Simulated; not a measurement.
# KI (Pm-3m): from the cell to its phonons, part 3 of 3

Task: relax KI (Pm-3m), then find its harmonic phonons.

DFT LDA, scalar-relativistic, plane waves, PAW; PAW set soft_1.

So far. Step 4 (Relaxing to small forces for the phonons): The forces vanish by symmetry and the pressure is -0.010 GPa, within the tolerances set. The cell now holds 35.00 Å³/atom. Step 5 (Linear response at the zone centre): Before it was imposed, the acoustic sum rule was missed by 1.0e-5 eV/Å² and the charge sum rule by 9.9e-4 e. Small misses are needed for a sound result but don't prove that mesh and cutoff are converged. The relaxed cell has a = 4.121 Å (conventional setting).

## 6. Response at finite wavevector

Stability and thermal properties need the whole zone. Linear response on a 4×4×4 q mesh gives force constants as far as a supercell of that size would, and the tensors from the zone-centre run are typed in so that the long-range dipole term is interpolated apart.

The input, input.yaml:

```yaml
crystal:
  lattice:
    - [4.1212984288, 0.0, 0.0]
    - [0.0, 4.1212984288, 0.0]
    - [0.0, 0.0, 4.1212984288]
  atoms:
    - { symbol: K, position: [0.0, 0.0, 0.0] }
    - { symbol: I, position: [0.5, 0.5, 0.5] }
kpoints:
  mp_grid: { grid: [8, 8, 8] }
hamiltonian:
  xc: lda
  pseudopotentials: { kind: paw, paw: { folder: soft_1 }, xc_functional: pbe }
scf:
  occupations: { method: fixed }
output:
  eigenvalues: true
phonons:
  method: dfpt
  qmesh: [4, 4, 4]
  temperatures: { t_max: 1000, t_step: 50 }
  qpath:
    path:
      - [[0.0, 0.0, 0.0], [0.0, 0.5, 0.0], [0.5, 0.5, 0.0], [0.0, 0.0, 0.0], [0.5, 0.5, 0.5], [0.0, 0.5, 0.0]]
      - [[0.5, 0.5, 0.5], [0.5, 0.5, 0.0]]
    npoints: 10
  non_analytic_term:
    high_frequency_dielectric_tensor: [[3.5753, 0.0, 0.0], [0.0, 3.5753, 0.0], [0.0, 0.0, 3.5753]]
    born_effective_charges:
      - { species: K, tensor: [[1.2254, 0.0, 0.0], [0.0, 1.2254, 0.0], [0.0, 0.0, 1.2254]] }
      - { species: I, tensor: [[-1.2254, 0.0, 0.0], [0.0, -1.2254, 0.0], [0.0, 0.0, -1.2254]] }
    source: "zone-centre run at this cell"
```

Launch:

```bash
$ dft run input.yaml --threads 4 --pin off --max-ram 10240MiB --backend cpu --events-out ev --progress --plain --runs-dir out
```

Numbers of over 12 decimals in the logs are rounded to 6 here.

Log:

```text
[...]
Crystal: 2 atoms, lattice volume = 70.001 Å³
Basis set: ecut = 420 eV, 1357 PW (Γ), exchange–correlation on 60×60×60 points (8 copies of the dense FFT grid, shifted against one another)
Bands: 17, of which v1, the nominal top of the filled ones, is band 13 counted from 1 (12 counted from 0)
Symmetry: 48 space group operations
k-points: 35 of 512
[...]
SCF iter   1: F=—  HF=-8856.382678 eV  |F-HF|=—  |Δ(HF+E_count)|=         —  Δρ=4.63e-2  dr2=3.00e0  ethr=3.10e-3  ⟨swp⟩=4.2  Hψ=2695  notcnv=0  defer=51
[...]
SCF iter   9: F=-8855.113114 eV  HF=-8855.113114 eV  |F-HF|=1.27e-11  |Δ(HF+E_count)|=  4.35e-10  Δρ=1.23e-7  dr2=8.65e-12  ethr=1.00e-12  ⟨swp⟩=10.9  Hψ=4815  notcnv=0
SCF 1 converged in 9 iterations: F = -8855.113114 eV  dr2 = 8.65e-12
[...]
NSCF: frozen V_eff on 35 k-points
[...]
DFPT response loops at q = (0, 0, 0) (fractional): preconditioner auto → none (the input reference at scf.mixing.eps_inf says where Resta's filter doesn't serve); β = 0.50; Broyden in place of MSR1
[...]
SCF converged after 9 iterations
Free energy (F): -8855.113114 eV
[...]
Internal energy: -8855.113114 eV  (E = F + TS)
E sigma→0 (E₀):  -8855.113114 eV
Fermi energy:    4.893674 eV
[...]
--- Band table (eV; the first three rows and the last of 35) ---
  k-point 0: bands = [... 9 lower, -6.7266, 4.4536, 4.4536, 4.4536, 8.2159, 9.1788, 9.1788, 13.2545]
  k-point 1: bands = [... 9 lower, -6.6380, 3.9361, 4.4615, 4.4615, 8.6138, 9.2998, 9.6808, 13.1931]
  k-point 2: bands = [... 9 lower, -6.4459, 3.0228, 4.4802, 4.4802, 9.2894, 9.6569, 10.9225, 13.1282]
  k-point 34: bands = [... 9 lower, -6.0075, 2.8036, 2.8036, 2.8036, 10.3878, 10.3878, 10.3878, 13.9785]
--- Phonons (Γ-DFPT): 2 representative perturbations + reference (Σ response iterations 6) ---
  ASR residual: 1.186e-5 → 0.000e0 eV/Å²; symmetrization residual: 4.855e-6 eV/Å²
  ASR residual per site (eV/Å²): 3.63e-6 1.19e-5
  Γ frequencies (cm⁻¹): 0.00 0.00 0.00 88.12 88.12 88.12
--- Phonons (arbitrary-q DFPT): 10 irreducible q on the 4×4×4 mesh ---
  q = [0.0000, 0.0000, 0.0000] (star 1, of the zone-centre solve; hermiticity 1.14e-5, symmetrization 1.06e-10): 0.00 0.00 0.00 88.12 88.12 88.12
  q = [0.0000, 0.0000, 0.2500] (star 6, 4 solved perturbations in 640 linear systems a pass and spin channel, the states on 200 of 512 k-point pairs; hermiticity 2.11e-6, symmetrization 2.32e-11): 24.08 24.08 58.91 81.87 81.87 135.44
[...]
q = [0.0000, 0.2500, -0.5000] (star 12, 6 solved perturbations on 200 of 512 k-point pairs; hermiticity 1.53e-6, symmetrization 6.17e-13): 33.60 61.03 70.40 71.41 95.77 117.77
[...]
sum rule: each row above includes the acoustic sum rule's correction from the zone centre's row sums; it moved no ω² by more than (0.16 cm⁻¹)²
  mesh force constants: q→R imaginary residual 1.56e-18; ASR residual 1.186e-5 → 0.000e0 eV/Å²; symmetrization residual 4.441e-16 eV/Å²
  interpolated dispersion: 63 rows × 6 modes
  density of states and harmonic sums: on the 16×16×16 q-mesh, interpolated from the force constants of a 4×4×4 supercell (with the dipole–dipole term of supplied tensors)
  largest difference from the sums on the solved wave vectors: F 1.17e-2 eV, S 1.57e-5 and C_V 3.97e-6 eV/K
  zero-point energy: 0.028164 eV/cell   skipped modes (ω ≤ 0): 3   left out of the sums: 1.22e-4 of the cell's modes: C_V's classical limit lies that fraction below 3 k_B per atom; for a crystal, a wire or a layer, F and S can be off by more, and a phonons.interpolated_qmesh denser along its periods is the remedy for the sampling
```

Run time: 2.7 min. Hardware: 4 threads of Arm Neoverse V1, shared host; peak memory 1.2 GiB.

Numbers from this step:

* sum-rule residual before enforcement: 1.19e-5 eV/Å²
* lowest frequency on the path: 0 cm⁻¹
* highest frequency on the path or at a solved wavevector: 137.5 cm⁻¹
* mean frequency: 75.7 cm⁻¹
* Debye temperature (second moment): 149 K
* logarithmic mean frequency: 70.4 cm⁻¹
* lowest mode on the q mesh (acoustic modes at Γ apart): 24.08 cm⁻¹
* zero-point energy per atom: 14.08 meV
* heat capacity at 300 K: 24.64 J/(mol atoms K)
* vibrational entropy at 300 K: 52.19 J/(mol atoms K)

Frequencies (cm⁻¹) solved at each irreducible wavevector; negative means imaginary. Frequencies by wavevector, by row:

```tsv
q in reciprocal lattice units	star	mode 1	mode 2	mode 3	mode 4	mode 5	mode 6
0 0 0	1	0	0	0	88.1	88.1	88.1
0 0 0.25	6	24.1	24.1	58.9	81.9	81.9	135.4
0 0 -0.5	3	37.9	37.9	73.1	73.1	81.9	137.5
0 0.25 0.25	12	28.6	50.3	66.7	77.2	98.8	113.9
0 0.25 -0.5	12	33.6	61	70.4	71.4	95.8	117.8
0 -0.5 -0.5	3	28.1	65.7	65.7	69.7	108.4	108.4
0.25 0.25 0.25	8	54.5	54.5	66.9	94.2	94.2	101.4
0.25 0.25 -0.5	12	58.9	59.5	68.7	88.5	94.4	109.4
0.25 -0.5 -0.5	6	57.5	68.7	68.7	88	105.4	105.4
-0.5 -0.5 -0.5	1	71.6	71.6	71.6	102.4	102.4	102.4
```

Interpolated from a 4×4×4 q mesh, with the LO-TO term (at Γ the limit along the path; where Γ stands inside the path, tables give the limit on arrival). Phonon branches along the path, in cm⁻¹:

```tsv
point	branch 1	branch 2	branch 3	branch 4	branch 5	branch 6
Γ	0	0	0	88	88	133
halfway	24	24	59	82	82	135
X	38	38	73	73	82	138
halfway	34	61	70	71	96	118
M	28	66	66	70	108	108
halfway	29	50	67	77	99	114
Γ	0	0	0	88	88	133
halfway	54	54	67	94	94	101
R	72	72	72	102	102	102
halfway	59	60	69	88	94	109
X	38	38	73	73	82	138
jump to R	72	72	72	102	102	102
halfway	58	69	69	88	105	105
M	28	66	66	70	108	108
```

The phonon branches as a text plot (rows in cm⁻¹):

```
    135 |*********               **                     **
    129 |         *             *  **                  *
    123 |          *           *                      *
    117 |                     *      **              *
    112 |           ***      *         *            *
    106 |            ********                    ***       ******
    100 |           *      ***          ***********       *
     95 |                     **       ****       ***      **
     89 |**       **            *******             ***      *
     83 |  **  ***            **                     * ***
     77 |    **              *                        **      *
     72 |     ***************               ******** ********  **
     66 |    *      ******   *          *****    ****      * ****
     60 |   *             *   *        * **        **       **
     54 |          *       **           *            *
     49 |         *          *       ***              *
     43 |                     **                       *      *
     37 |  *   *****                ***                 **     *
     32 |     *     *** *****  **                               *
     26 | * **         *     **     *
     20 |                      **  *
     14 |* *                    ** *
      9 | *                      *
      3 |*                        *
         Γ      X      M          Γ            R        X|R     M
```

Tetrahedra on a 16×16×16 mesh, mean over bins of 2 cm-1. Interpolated from a 4×4×4 q mesh. Phonon density of states against wavenumber; read off at these points:

```tsv
wavenumber (cm⁻¹)	phonon density of states (1/cm⁻¹/cell)
1.0	1.0e-5
5.0	2.6e-4
9.0	0.00102
13.0	0.00228
15.0	0.00342
19.0	0.00653
23.0	0.0101
27.0	0.0158
31.0	0.0405
35.0	0.0556
37.0	0.0568
41.0	0.0447
45.0	0.0426
49.0	0.0417
53.0	0.0456
57.0	0.0476
59.0	0.0551
63.0	0.0646
67.0	0.0897
69.0	0.225
71.0	0.162
75.0	0.0611
79.0	0.0568
81.0	0.0598
85.0	0.0661
89.0	0.0630
93.0	0.0616
97.0	0.0583
101.0	0.0642
103.0	0.0817
107.0	0.0795
111.0	0.0358
115.0	0.0261
119.0	0.0227
123.0	0.0206
125.0	0.0200
129.0	0.0194
133.0	0.0148
137.0	0.00182
```

The partial phonon density of states has structure finer than the step of the table below, so its rows give means over 5 cm⁻¹, whole bins alone (the curve runs from -10 to 152 cm⁻¹). Peaks (cm⁻¹: height): I 35.7: 0.0540, 46.9: 0.0501, 57.1: 0.0589, 69.3: 0.131; K 87.6: 0.0571, 104.8: 0.0724.

Phonopy on the run's constants, 13x13x13 mesh, Gaussian sigma 2.0 cm-1. Interpolated from a 4×4×4 q mesh. Partial phonon density of states against wavenumber; means over each step; values in 1/cm⁻¹/cell:

```tsv
wavenumber (cm⁻¹)	I	K
-5	2.3e-5	6.4e-6
0	1.7e-4	5.1e-5
5	4.7e-4	1.4e-4
10	0.00120	3.5e-4
15	0.00269	7.3e-4
20	0.00602	0.00154
25	0.0131	0.00275
30	0.0294	0.00336
35	0.0499	0.00364
40	0.0402	0.00372
45	0.0438	0.00377
50	0.0333	0.00301
55	0.0467	0.00446
60	0.0493	0.00502
65	0.0811	0.0110
70	0.109	0.0394
75	0.0254	0.0516
80	0.00944	0.0511
85	0.0124	0.0499
90	0.0114	0.0493
95	0.0101	0.0518
100	0.00782	0.0575
105	0.00695	0.0696
110	0.00339	0.0455
115	0.00133	0.0263
120	0.00123	0.0192
125	0.00158	0.0191
130	0.00172	0.0156
135	7.8e-4	0.00969
140	5.0e-5	0.00113
145	0	6.5e-6
```

Second derivatives of the energy by pair, one row for each kind of neighbour of each atom listed. Each entry sums the pair over the periodic images of the supercell that the q mesh stands for, and in a polar crystal it holds the long-range dipole part too. Force constants by pair, by row:

```tsv
atom	neighbour	distance (Å)	third of the trace (eV/Å²)	along the pair's line (eV/Å²)
K1	itself	0	1.293	–
K1	I	3.569	-0.1408	-0.2741
K1	K	4.121	-0.0145	-0.2431
K1	K	5.828	-4.00e-4	-0.0602
K1	I	6.834	0.004	0.0418
K1	K	7.138	-0.0188	-0.0557
I2	itself	0	1.786	–
I2	K	3.569	-0.1408	-0.2741
I2	I	4.121	-0.1066	-0.5127
I2	I	5.828	4.00e-4	-0.0397
I2	K	6.834	0.004	0.0418
I2	I	7.138	-0.0065	-0.0327
```

Harmonic thermodynamic functions per atom, from the density of states. Interpolated from a 4×4×4 q mesh. Thermodynamic functions, by row:

```tsv
T (K)	F_vib (meV/atom)	S (J/mol-atom/K)	C_V (J/mol-atom/K)
0	14.08	0	0
50	11.83	12.04	16.91
100	1.73	25.96	22.41
200	-34.48	42.26	24.26
300	-83.76	52.19	24.64
400	-141.7	59.29	24.77
500	-206.1	64.83	24.83
600	-275.7	69.36	24.86
700	-349.7	73.19	24.88
800	-427.3	76.52	24.9
900	-508.1	79.45	24.91
1000	-591.9	82.07	24.91
```

Harmonic mean-square displacement, third of the trace. Interpolated from a 4×4×4 q mesh. Mean square displacements, by row:

```tsv
T (K)	K1 U_eq (Å²)	I2 U_eq (Å²)
0	0.00505	0.0026
100	0.01104	0.009
300	0.03045	0.02616
600	0.06038	0.05216
```

Symmetry leaves 10 wavevectors to solve. The lowest mode among them, the acoustic zeros apart, lies at q = (0, 0, 0.25) and is real, 24.1 cm⁻¹.

## 7. Isotope substitution

An isotope changes the mass and not the force constants, so no new electronic calculation is needed; the shifts show which modes move this element.

The same force constants with the mass of K changed from 39.098 to 40.962 u (phonopy, no LO-TO term). Both lists are sorted by frequency; levels can cross, so a row need not hold one and the same mode. Modes under 3 cm⁻¹ are left out. Isotope shifts, by row:

```tsv
q	rank	natural mass (cm⁻¹)	changed mass (cm⁻¹)
0 0 0	4	88.12	86.57
0 0 0	5	88.12	86.57
0 0 0	6	88.12	86.57
0 0 0.25	1	24.08	23.98
0 0 0.25	2	24.08	23.98
0 0 0.25	3	58.91	58.72
0 0 0.25	4	81.87	80.32
0 0 0.25	5	81.87	80.32
0 0 0.25	6	135.4	132.8
0 0 -0.5	1	37.88	37.88
0 0 -0.5	2	37.88	37.88
0 0 -0.5	3	73.12	71.44
0 0 -0.5	4	73.12	71.44
0 0 -0.5	5	81.86	81.86
0 0 -0.5	6	137.5	134.3
0 0.25 0.25	1	28.56	28.48
0 0.25 0.25	2	50.32	50.08
0 0.25 0.25	3	66.67	66.56
0 0.25 0.25	4	77.15	75.58
0 0.25 0.25	5	98.82	97.02
0 0.25 0.25	6	113.9	111.5
```

A mode of this element alone would shift by -2.30 %. The highest zone-centre frequency without the field goes from 88.1 to 86.6 cm⁻¹ (-1.8 %). The product of the frequency ratios over all optical modes at Γ is 0.948; the product rule, (m/m′)^(3k/2) (M′/M)^(3/2) with k = 1 such atoms and M the mass of the cell, gives 0.948.

## 8. Summary of results

* space group after relaxation (within 0.01 Å): Pm-3m
* volume per atom: 35.0 Å³
* gap on the k-mesh: 3.32 eV
* highest optical mode at the zone centre (no LO-TO term): 88.1 cm⁻¹
* top of the zone-centre spectrum with the field: 133 cm⁻¹
* lowest optical zone-centre mode: 88.1 cm⁻¹
* mean high-frequency dielectric constant: 3.58
* mean static dielectric constant: 8.12
* largest Born charge (third of the trace): 1.23 e
* lowest mode on the q mesh (acoustic modes at Γ apart): 24.1 cm⁻¹
* highest frequency on the path or at a solved wavevector: 138 cm⁻¹
* zero-point energy per atom: 14.1 meV
* heat capacity at 300 K: 24.6 J/(mol atoms K)
* vibrational entropy at 300 K: 52.2 J/(mol atoms K)
* Debye temperature (second moment): 149 K
* imaginary modes on the 4×4×4 q mesh: none

The structure is a minimum as far as tested: no mode is imaginary at the 10 irreducible wavevectors of the 4×4×4 mesh, and the softest away from the acoustic zeros lies at 24 cm⁻¹. Without the field, the optical modes at Γ form one degenerate level at 88 cm⁻¹. The highest mode in this list at Γ, 88.1 cm⁻¹, is mostly motion of K (76 % of the kinetic energy). With the macroscopic field of the longitudinal modes the top of the zone-centre spectrum lies at 133 cm⁻¹, against 88 cm⁻¹ without it. Lattice motion raises the mean dielectric constant from 3.575 to 8.123. The strongest infrared line is at 88 cm⁻¹. No mode is Raman active to first order. Spin-orbit coupling is left out, which can matter for the heavy elements here. The PAW files were made for PBE and serve the other functionals too. These are harmonic frequencies at zero temperature: anharmonic shifts, linewidths and thermal expansion are left out.

[Logs are printed without paths, hosts, clocks, repeated set-up lines and the standing remarks that a program may print on its own settings, such as how far it seeks lower states.]

[Hosts, paths, dates, database ids (printed as entryN), source tags and the programs' standing remarks are cut or masked in the printed files.]
